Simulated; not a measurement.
**Bands, cutoff and cost in G0W0 for Cs2AgBiBr6 (Fm-3m)**

Aim: see how the G0W0 gap of Cs2AgBiBr6 (Fm-3m) on PBE moves with empty bands and screening cutoff, and what each rung costs.

Program: an electronic-structure code. Level of theory: G0W0 on PBE, plane waves, PAW; PAW set soft_1. Results are calculated unless marked as measured.

In doubt: one-shot GW on d or f shells is unsure, so the values of those runs are not to be relied on.

**1. Starting point**

The structure is cubic, space group Fm-3m (No. 225). The conventional cell has a = 11.488 Å, b = 11.488 Å, c = 11.488 Å, α = 90.00°, β = 90.00°, γ = 90.00°. Cs has 12 Br at 4.06 Å nearest. Nearest to Ag lie 6 Br at 2.86 Å. Nearest to Bi lie 6 Br at 2.88 Å. Br has 1 Ag at 2.86 Å and 1 Bi at 2.88 Å and 4 Cs at 4.06 Å nearest. Farther neighbours and most contacts between anions are not listed.

The cell and positions are those that the Materials Project relaxed with its own functionals (PBE, PBE+U or r2SCAN), kept fixed. Spin-orbit coupling is left out unless a step names it.

**2. 163 empty bands, screening to 33 eV**

Now the one-shot GW correction: screening in the RPA, then the self-energy of the levels asked for. This step takes PAW set soft_1 files.

input.yaml reads:

```yaml
crystal:
  lattice:
    - [0.0, 5.744148, 5.744148]
    - [5.744148, 0.0, 5.744148]
    - [5.744148, 5.744148, 0.0]
  atoms:
    - { symbol: Cs, position: [0.75, 0.75, 0.75] }
    - { symbol: Cs, position: [0.25, 0.25, 0.25] }
    - { symbol: Ag, position: [0.5, 0.5, 0.5] }
    - { symbol: Bi, position: [0.0, 0.0, 0.0] }
    - { symbol: Br, position: [0.749194, 0.250806, 0.250806] }
    - { symbol: Br, position: [0.250806, 0.250806, 0.749194] }
    - { symbol: Br, position: [0.250806, 0.749194, 0.749194] }
    - { symbol: Br, position: [0.250806, 0.749194, 0.250806] }
    - { symbol: Br, position: [0.749194, 0.250806, 0.749194] }
    - { symbol: Br, position: [0.749194, 0.749194, 0.250806] }
kpoints:
  mp_grid: { grid: [2, 2, 2] }
hamiltonian:
  xc: pbe
  pseudopotentials: { kind: paw, paw: { folder: soft_1 } }
scf:
  occupations: { method: fixed }
gw:
  n_empty_bands: 163
  ecut_chi: 33
  qp_bands: [v3, c3]
  qp_kpoints: band_edges
  screening: { model: contour_deformation }
```

The run is started by

```bash
$ dft run input.yaml --threads 3 --pin off --max-ram 92160MiB --backend cuda --events-out ev --progress --plain --runs-dir out --devices 1 --max-vram 13GiB
```

Numbers of over 12 decimals in the logs are rounded to 6 here.

The log of the run:

```text
GPUs: using 1 of 1 available (devices: 1).
Engine: dft, x86_64-unknown-linux-gnu
Pseudopotentials: kind: paw
Pseudopotential: Cs, paw, valence charge 9, recommended cutoff 420 eV (normal), soft_1/Cs.paw
Pseudopotential: Ag, paw, valence charge 19, recommended cutoff 420 eV (normal), soft_1/Ag.paw
Pseudopotential: Bi, paw, valence charge 15, recommended cutoff 420 eV (normal), soft_1/Bi.paw
Pseudopotential: Br, paw, valence charge 7, recommended cutoff 420 eV (normal), soft_1/Br.paw
Functional definition: PBE
  parameter kappa = 0.804
  parameter beta = 0.066725
  exchange = pbe_x(kappa = kappa, mu = beta*pi^2/3)
  correlation = pbe_c(beta = beta)
device memory: the entry about to start is reckoned to put 4.5 GiB on a device that reports 43.0 GiB free (of which the cap on the GPU budget leaves the run 13.0 GiB)
GPU FFT provider: cuFFT
GPU libraries: cuBLAS 13.8.2, cuFFT 12.4.0, cuSOLVER 12.3.4
Crystal: 10 atoms, lattice volume = 379.059 Å³
Basis set: ecut = 420 eV, 7391 PW (Γ)
Bands: 57, of which v1, the nominal top of the filled ones, is band 47 counted from 1 (46 counted from 0)
Symmetry: 48 space group operations
Space group: Fm-3m (ITA 225), of the structure as read, at distance tolerance 7.2e-5 Å
k-points: 3 of 8
Non-local potential: Cs, projectors of the file, l = 0: 3, l = 1: 2, l = 2: 2, l = 3: 2
Non-local potential: Ag, projectors of the file, l = 0: 3, l = 1: 2, l = 2: 2, l = 3: 1
Non-local potential: Bi, projectors of the file, l = 0: 2, l = 1: 2, l = 2: 2, l = 3: 1
Non-local potential: Br, projectors of the file, l = 0: 2, l = 1: 2, l = 2: 2
PAW form: soft (Blöchl's): semilocal exchange-correlation on the pseudo side does not see the compensation charge
PAW one-centre angular grid: Cs, 194 points (default); XC on 64 Gauss nodes
PAW one-centre angular grid: Ag, 590 points (default); XC on 64 Gauss nodes
PAW one-centre angular grid: Bi, 590 points (default); XC on 64 Gauss nodes
PAW one-centre angular grid: Br, 110 points (default); XC on 64 Gauss nodes
Initial density: superposition of atomic densities (chi_scale 0.1, normalization cell, long waves kept (reshape's long-wave potential 0.00 eV rms))
Initial wavefunctions: pseudopotential atomic-orbital guess
GPU buffer pool allocated for 216000 grid points (all kernels)
GPU transforms: local potential and band sums: pruned to the plane-wave sphere, on 54×60×60
Functional: x = pbe(κ = 0.804, μ = 0.219515), c = pbe(β = 0.066725)
SCF iter   1: F=—  HF=-48044.532297 eV  |F-HF|=—  |Δ(HF+E_count)|=         —  Δρ=2.81e-2  dr2=6.00e0  ethr=3.10e-3  ⟨swp⟩=5.0  Hψ=571  notcnv=0  defer=17
preconditioner: auto → Resta (q_TF=auto, 2.163 Å⁻¹)  ε∞=3.7  [insulator: Δε(μ)=1.520 eV  Ē_g=9.863 eV  n_scr=58 (ndim 8)  ℏωp=16.2 eV  f_vac=0.014  ε∞_Penn≈3.7]
SCF iter   2: F=—  HF=-48042.747902 eV  |F-HF|=—  |Δ(HF+E_count)|=    1.78e0  Δρ=1.16e-2  dr2=1.34e0  ethr=3.10e-3  ⟨swp⟩=3.0  Hψ=354  notcnv=0  defer=22
SCF iter   3: F=—  HF=-48042.238423 eV  |F-HF|=—  |Δ(HF+E_count)|=   5.09e-1  Δρ=5.17e-3  dr2=2.81e-1  ethr=1.42e-3  ⟨swp⟩=2.0  Hψ=285  notcnv=0  defer=23
SCF iter   4: F=—  HF=-48042.119058 eV  |F-HF|=—  |Δ(HF+E_count)|=   1.19e-1  Δρ=2.01e-3  dr2=3.12e-2  ethr=2.99e-4  ⟨swp⟩=3.0  Hψ=302  notcnv=0  defer=22
SCF iter   5: F=—  HF=-48042.114168 eV  |F-HF|=—  |Δ(HF+E_count)|=   4.89e-3  Δρ=7.24e-4  dr2=2.22e-3  ethr=3.32e-5  ⟨swp⟩=2.7  Hψ=306  notcnv=0  defer=22
SCF iter   6: F=—  HF=-48042.114570 eV  |F-HF|=—  |Δ(HF+E_count)|=   4.02e-4  Δρ=1.14e-4  dr2=6.96e-5  ethr=2.36e-6  ⟨swp⟩=2.0  Hψ=315  notcnv=0  defer=22
SCF iter   7: F=—  HF=-48042.114644 eV  |F-HF|=—  |Δ(HF+E_count)|=   7.46e-5  Δρ=5.09e-5  dr2=1.04e-5  ethr=7.41e-8  ⟨swp⟩=2.0  Hψ=287  notcnv=0  defer=22
SCF iter   8: F=—  HF=-48042.114647 eV  |F-HF|=—  |Δ(HF+E_count)|=   2.99e-6  Δρ=9.52e-6  dr2=4.82e-7  ethr=1.11e-8  ⟨swp⟩=2.0  Hψ=292  notcnv=0  defer=22
SCF iter   9: F=-48042.114648 eV  HF=-48042.114648 eV  |F-HF|=5.94e-9  |Δ(HF+E_count)|=   5.80e-7  Δρ=2.13e-6  dr2=2.33e-8  ethr=1.06e-10  ⟨swp⟩=17.3  Hψ=892  notcnv=0
SCF 1 converged in 9 iterations: F = -48042.114648 eV  dr2 = 2.33e-8
  greatest PAW one-centre occupation: 1.001 electrons in one spin orbital (limit 2), on the Ag atom at site 2 (counted from 0), in its partial waves of l = 0
device memory: the entry about to start is reckoned to put 5.6 GiB (of the 5.7 GiB reckoned in all, the device holds 0.1 GiB already) on a device that reports 43.0 GiB free (of which the cap on the GPU budget leaves the run 12.9 GiB)
NSCF: frozen V_eff on 3 k-points
the band table was solved once the SCF had ended and its energy, with any forces and stress, was formed, with the checks that follow a solve (698 applications of the Hamiltonian). They found nothing against the state; the energy, forces and stress were not computed again (output.eigenvalues in the input reference)
device memory: the entry about to start is reckoned to put 4.5 GiB on a device that reports 43.1 GiB free (of which the cap on the GPU budget leaves the run 13.0 GiB)
NSCF: frozen V_eff on 3 k-points
G₀W₀ screening: q 1/3
[... further progress lines ...]
device memory: the entry about to start is reckoned to put 1.4 GiB on a device that reports 59.2 GiB free (of which the cap on the GPU budget leaves the run 13.0 GiB)
NSCF: frozen V_eff on 1 k-points
device memory: the entry about to start is reckoned to put 1.4 GiB on a device that reports 58.9 GiB free (of which the cap on the GPU budget leaves the run 13.0 GiB)
NSCF: frozen V_eff on 1 k-points
SCF converged after 9 iterations
Free energy (F): -48042.114648 eV
Harris-Foulkes:  -48042.114648 eV  (|F-HF|=5.94e-9)
Internal energy: -48042.114648 eV  (E = F + TS)
E sigma→0 (E₀):  -48042.114648 eV
Fermi energy:    3.590328 eV
--- Per-component energies (eV) ---
  E_band       = -852.361267
  E_kinetic    = 1795.321902
  E_local      = -8058.077911  (includes V_loc(G=0)·N_el)
  E_nonlocal   = 797.273124
  E_hartree    = 3355.691507
  E_xc         = -1850.907399
  E_vxc        = -1259.749714  (∫ρ·V_xc dr)
  E_paw        = -38620.703669  (= ΣΔE_a)
  E_vpaw       = -838.499854  (= ΣTr[D̂ρ^β])
  E_aug_tail   = 0.000597  (compensation charges beyond the density's cutoff)
  E_ewald      = -5460.712800
  E_smearing   = -0.000000  (= −TS)
  E_closure    = 0.000000  (closes the sum)
  Σ components = -48042.114648   (vs F -48042.114648, Δ=0.00e0)
--- Band table (eV) ---
  k-point 0: bands = [... 43 lower, 2.6154, 2.6154, 3.0315, 3.0315, 5.9258, 5.9258, 5.9258, 7.2895, ... 6 higher]
  k-point 1: bands = [... 43 lower, 2.3447, 2.3487, 2.5426, 2.5426, 4.9033, 7.1273, 7.1273, 8.6309, ... 6 higher]
  k-point 2: bands = [... 43 lower, 2.2819, 2.6014, 3.0268, 3.5903, 6.3527, 6.3527, 6.6682, 7.8291, ... 6 higher]
--- G₀W₀: contour deformation, 7 samples at zero and on the imaginary axis and 1 off it, 8 q-points, 163 empty bands' worth ---
  eigenvalues of the whole cell's RPA ε∞ on this k-mesh (on a slab, of 1 + 4πα/V) = 5.5855, 5.5855, 5.5855; static W/v taken at q = 0 is 0.179035
  bands read: the sum over 210 bands ends inside a degenerate multiplet in 2 slots, whose members it reads at an even weight; the widest, k=0: bands 209 to 211 (counted from 1) at 2/3 each
  gw.qp_kpoints: band_edges: 3 of 3 stored k-points solved, in 1 pass; an edge of the gap read off the rows below is read off those points alone
    ik  band        ε_KS         Σx   Σc(E_QP)       V_xc       Z   E_QP_lin       E_QP  E_QP is
     0    45      2.6154   -19.7616     3.3194   -15.9032  0.7444     2.0678     2.0764  root
     0    46      3.0315   -26.1968     3.5955   -22.2084  0.7445     2.6346     2.6387  root
     0    47      3.0315   -26.1968     3.5955   -22.2084  0.7445     2.6346     2.6387  root
     0    48      5.9258    -9.4843    -2.9024   -13.2598  0.7769     6.8181     6.7989  root
     0    49      5.9258    -9.4843    -2.9024   -13.2598  0.7769     6.8181     6.7989  root
     0    50      5.9258    -9.4843    -2.9024   -13.2598  0.7769     6.8181     6.7989  root
     1    45      2.3487   -18.6836     2.4512   -16.0072  0.7532     2.1222     2.1235  root
     1    46      2.5426   -22.4643     3.5416   -18.4236  0.7379     2.0366     2.0436  root
     1    47      2.5426   -22.4643     3.5416   -18.4236  0.7379     2.0366     2.0436  root
     1    48      4.9033    -9.5760    -2.8973   -13.3582  0.7820     5.8050     5.7882  root
     1    49      7.1273   -12.3613    -2.8470   -16.2657  0.7293     8.1459     8.1847  root
     1    50      7.1273   -12.3613    -2.8470   -16.2657  0.7293     8.1459     8.1847  root
     2    45      2.6014   -19.7100     3.3118   -15.8566  0.7444     2.0511     2.0598  root
     2    46      3.0268   -26.2044     3.5994   -22.2097  0.7442     2.6274     2.6316  root
     2    47      3.5903   -24.2256     2.8915   -21.1345  0.7586     3.3898     3.3907  root
     2    48      6.3527   -10.3402    -2.9400   -14.2409  0.7676     7.3421     7.3133  root
     2    49      6.3527   -10.3402    -2.9400   -14.2409  0.7676     7.3421     7.3133  root
     2    50      6.6682   -10.8326    -3.0095   -14.8577  0.7594     7.7237     7.6838  root
```

Run time: 8.8 s. Hardware: 1 × NVIDIA H100 80GB HBM3 (shared by 6 runs) with 3 threads of AMD EPYC 7R13 (Zen 3), shared host; peak memory 1.3 GiB.

This step gave:

| Quantity | Value |
| --- | --- |
| bands summed | 210 |
| RPA ε∞ on this mesh (eigenvalues) | 5.585, 5.585, 5.585 |
| plane waves in the screening matrix | 169 |
| q-points in the mesh | 8 |
| G0W0 gap on the mesh | 2.397 eV |
| k of the valence top | 0, -0.5, -0.5 |
| k of the conduction bottom | 0, 0, -0.5 |
| starting gap on the mesh | 1.313 eV |
| Z at the valence top | 0.7586 |
| Z at the conduction bottom | 0.7820 |
| least direct G0W0 gap on the computed points | 3.665 eV |

The gap on the mesh goes from 1.31 eV to 2.40 eV, a correction of +1.08 eV. Between the two edge states, bare exchange in place of the xc potential would open the gap by 6.87 eV, and correlation takes back 5.79 eV.

**3. 461 empty bands, screening to 66 eV**

Bands and screening cutoff are moved together, since each hides the error of the other.

Edit input.yaml of step 2 so:

```diff
@@ -24,4 +24,4 @@
 gw:
-  n_empty_bands: 163
-  ecut_chi: 33
+  n_empty_bands: 461
+  ecut_chi: 66
   qp_bands: [v3, c3]
```

The log of the run:

```text
GPUs: using 1 of 1 available (devices: 1).
[...]
GPU FFT provider: cuFFT
GPU libraries: cuBLAS 13.8.2, cuFFT 12.4.0, cuSOLVER 12.3.4
Crystal: 10 atoms, lattice volume = 379.059 Å³
Basis set: ecut = 420 eV, 7391 PW (Γ)
Bands: 57, of which v1, the nominal top of the filled ones, is band 47 counted from 1 (46 counted from 0)
Symmetry: 48 space group operations
[...]
k-points: 3 of 8
[...]
GPU buffer pool allocated for 216000 grid points (all kernels)
[...]
SCF iter   1: F=—  HF=-48044.532297 eV  |F-HF|=—  |Δ(HF+E_count)|=         —  Δρ=2.81e-2  dr2=6.00e0  ethr=3.10e-3  ⟨swp⟩=5.0  Hψ=571  notcnv=0  defer=17
[...]
SCF iter   9: F=-48042.114648 eV  HF=-48042.114648 eV  |F-HF|=5.94e-9  |Δ(HF+E_count)|=   5.80e-7  Δρ=2.13e-6  dr2=2.33e-8  ethr=1.06e-10  ⟨swp⟩=17.3  Hψ=892  notcnv=0
SCF 1 converged in 9 iterations: F = -48042.114648 eV  dr2 = 2.33e-8
[...]
NSCF: frozen V_eff on 3 k-points
[...]
WARN: eigensolver did not converge (k=1): 1 band(s) unlocked after 6 eigensolves, warm-restarted (20 sweeps on the last) at ethr=1.05e-11 eV (storage-precision floor; scheduled 1.00e-12 eV) (lowest unlocked band 511, counted from 0; max residual 8.94e-5 eV among the unlocked bands, 8.94e-5 eV over every band; other slots of this pass that fall short are told together in one closing line; warning suppressed until the next SCF loop or pass starts)
G₀W₀ screening: q 1/3
[... further progress lines ...]
[...]
SCF converged after 9 iterations
Free energy (F): -48042.114648 eV
[...]
band pass: the eigensolver left bands unlocked in 1 slot; of largest residual, k=1: 1 band unlocked, the lowest band 512 (counted from 1), max residual 8.94e-5 eV over all its bands; `*` marks the rows of those k-points, and any row can be off: every row's sums read bands of every k-point
[...]
0    45      2.6154   -19.7616     3.0330   -15.9032  0.7381     1.7691     1.7900  root
     0    46      3.0315   -26.1968     3.4577   -22.2084  0.7367     2.4934     2.5009  root
     0    47      3.0315   -26.1968     3.4577   -22.2084  0.7367     2.4934     2.5009  root
     0    48      5.9258    -9.4843    -3.2263   -13.2598  0.7712     6.4819     6.4750  root
     0    49      5.9258    -9.4843    -3.2263   -13.2598  0.7712     6.4819     6.4750  root
     0    50      5.9258    -9.4843    -3.2263   -13.2598  0.7712     6.4819     6.4750  root
     1    45      2.3487   -18.6836     2.1383   -16.0072  0.7463     1.8028     1.8106  root *
     1    46      2.5426   -22.4643     3.3287   -18.4236  0.7316     1.8148     1.8306  root *
     1    47      2.5426   -22.4643     3.3287   -18.4236  0.7316     1.8148     1.8306  root *
     1    48      4.9033    -9.5760    -3.2565   -13.3582  0.7767     5.4343     5.4290  root *
     1    49      7.1273   -12.3613    -3.1867   -16.2657  0.7258     7.8011     7.8450  root *
     1    50      7.1273   -12.3613    -3.1867   -16.2657  0.7258     7.8011     7.8450  root *
     2    45      2.6014   -19.7100     3.0273   -15.8566  0.7381     1.7542     1.7752  root
     2    46      3.0268   -26.2044     3.4630   -22.2097  0.7364     2.4875     2.4951  root
     2    47      3.5903   -24.2256     2.6813   -21.1345  0.7504     3.1767     3.1805  root
     2    48      6.3527   -10.3402    -3.2889   -14.2409  0.7612     6.9746     6.9643  root
     2    49      6.3527   -10.3402    -3.2889   -14.2409  0.7612     6.9746     6.9643  root
     2    50      6.6682   -10.8326    -3.3694   -14.8577  0.7528     7.3380     7.3239  root
[key lines of the parts left out:]
Fermi energy:    3.590328 eV
```

Elapsed: 10 s, on 1 × NVIDIA H100 80GB HBM3 (shared by 6 runs) with 3 threads; peak memory 1.6 GiB; 13 s of CPU time.

This step gave:

```
bands summed                                 : 508
RPA ε∞ on this mesh (eigenvalues)            : 5.548, 5.548, 5.548
plane waves in the screening matrix          : 459
q-points in the mesh                         : 8
G0W0 gap on the mesh                         : 2.248 eV
k of the valence top                         : 0, -0.5, -0.5
k of the conduction bottom                   : 0, 0, -0.5
starting gap on the mesh                     : 1.313 eV
Z at the valence top                         : 0.7504
Z at the conduction bottom                   : 0.7767
least direct G0W0 gap on the computed points : 3.598 eV
```

Against the run with 2×2×2 mesh, 163 empty bands, screening to 33 eV, PAW set soft_1 files, the gap moves by −0.15 eV.

**4. 993 empty bands, screening to 110 eV**

Edit input.yaml of step 3 so:

```diff
@@ -24,4 +24,4 @@
 gw:
-  n_empty_bands: 461
-  ecut_chi: 66
+  n_empty_bands: 993
+  ecut_chi: 110.0
   qp_bands: [v3, c3]
```

The log of the run:

```text
GPUs: using 1 of 1 available (devices: 1).
[...]
GPU FFT provider: cuFFT
GPU libraries: cuBLAS 13.8.2, cuFFT 12.4.0, cuSOLVER 12.3.4
Crystal: 10 atoms, lattice volume = 379.059 Å³
Basis set: ecut = 420 eV, 7391 PW (Γ)
Bands: 57, of which v1, the nominal top of the filled ones, is band 47 counted from 1 (46 counted from 0)
Symmetry: 48 space group operations
[...]
k-points: 3 of 8
[...]
1    46      2.5426   -22.4643     3.1065   -18.4236  0.7282     1.5814     1.6084  root
[...]
2    47      3.5903   -24.2256     2.4263   -21.1345  0.7464     2.9151     2.9256  root
     2    48      6.3527   -10.3402    -3.5075   -14.2409  0.7596     6.7497     6.7458  root
     2    49      6.3527   -10.3402    -3.5075   -14.2409  0.7596     6.7497     6.7458  root
     2    50      6.6682   -10.8326    -3.6002   -14.8577  0.7511     7.0985     7.0930  root
[key lines of the parts left out:]
SCF converged after 9 iterations
Free energy (F): -48042.114648 eV
Fermi energy:    3.590328 eV
```

Elapsed: 20 s, on 1 × NVIDIA H100 80GB HBM3 (shared by 6 runs) with 3 threads; peak memory 2.1 GiB.

Numbers from this step:

```
bands summed                                 : 1040
RPA ε∞ on this mesh (eigenvalues)            : 5.520, 5.520, 5.520
plane waves in the screening matrix          : 965
G0W0 gap on the mesh                         : 2.309 eV
k of the valence top                         : 0, -0.5, -0.5
k of the conduction bottom                   : 0, 0, -0.5
starting gap on the mesh                     : 1.313 eV
least direct G0W0 gap on the computed points : 3.627 eV
```

Against the run with 2×2×2 mesh, 461 empty bands, screening to 66 eV, PAW set soft_1 files, the gap moves by +0.06 eV.

[end of part 1 of 2]

[Paths, hosts, dates, memory and timing lines, banners, echoed tables and standing remarks are left out of the program output.]

[Logs are printed without paths, hosts, clocks, repeated set-up lines and the standing remarks that a program may print on its own settings, such as how far it seeks lower states.]

[Runs of the session that timed out or met a known fault of the program may be left out.]

[Cells called generated may have been cut or substituted from an entry of the Crystallography Open Database or the Materials Project.]

[Hosts, paths, dates, database ids (printed as entryN), source tags and the programs' standing remarks are cut or masked in the printed files.]
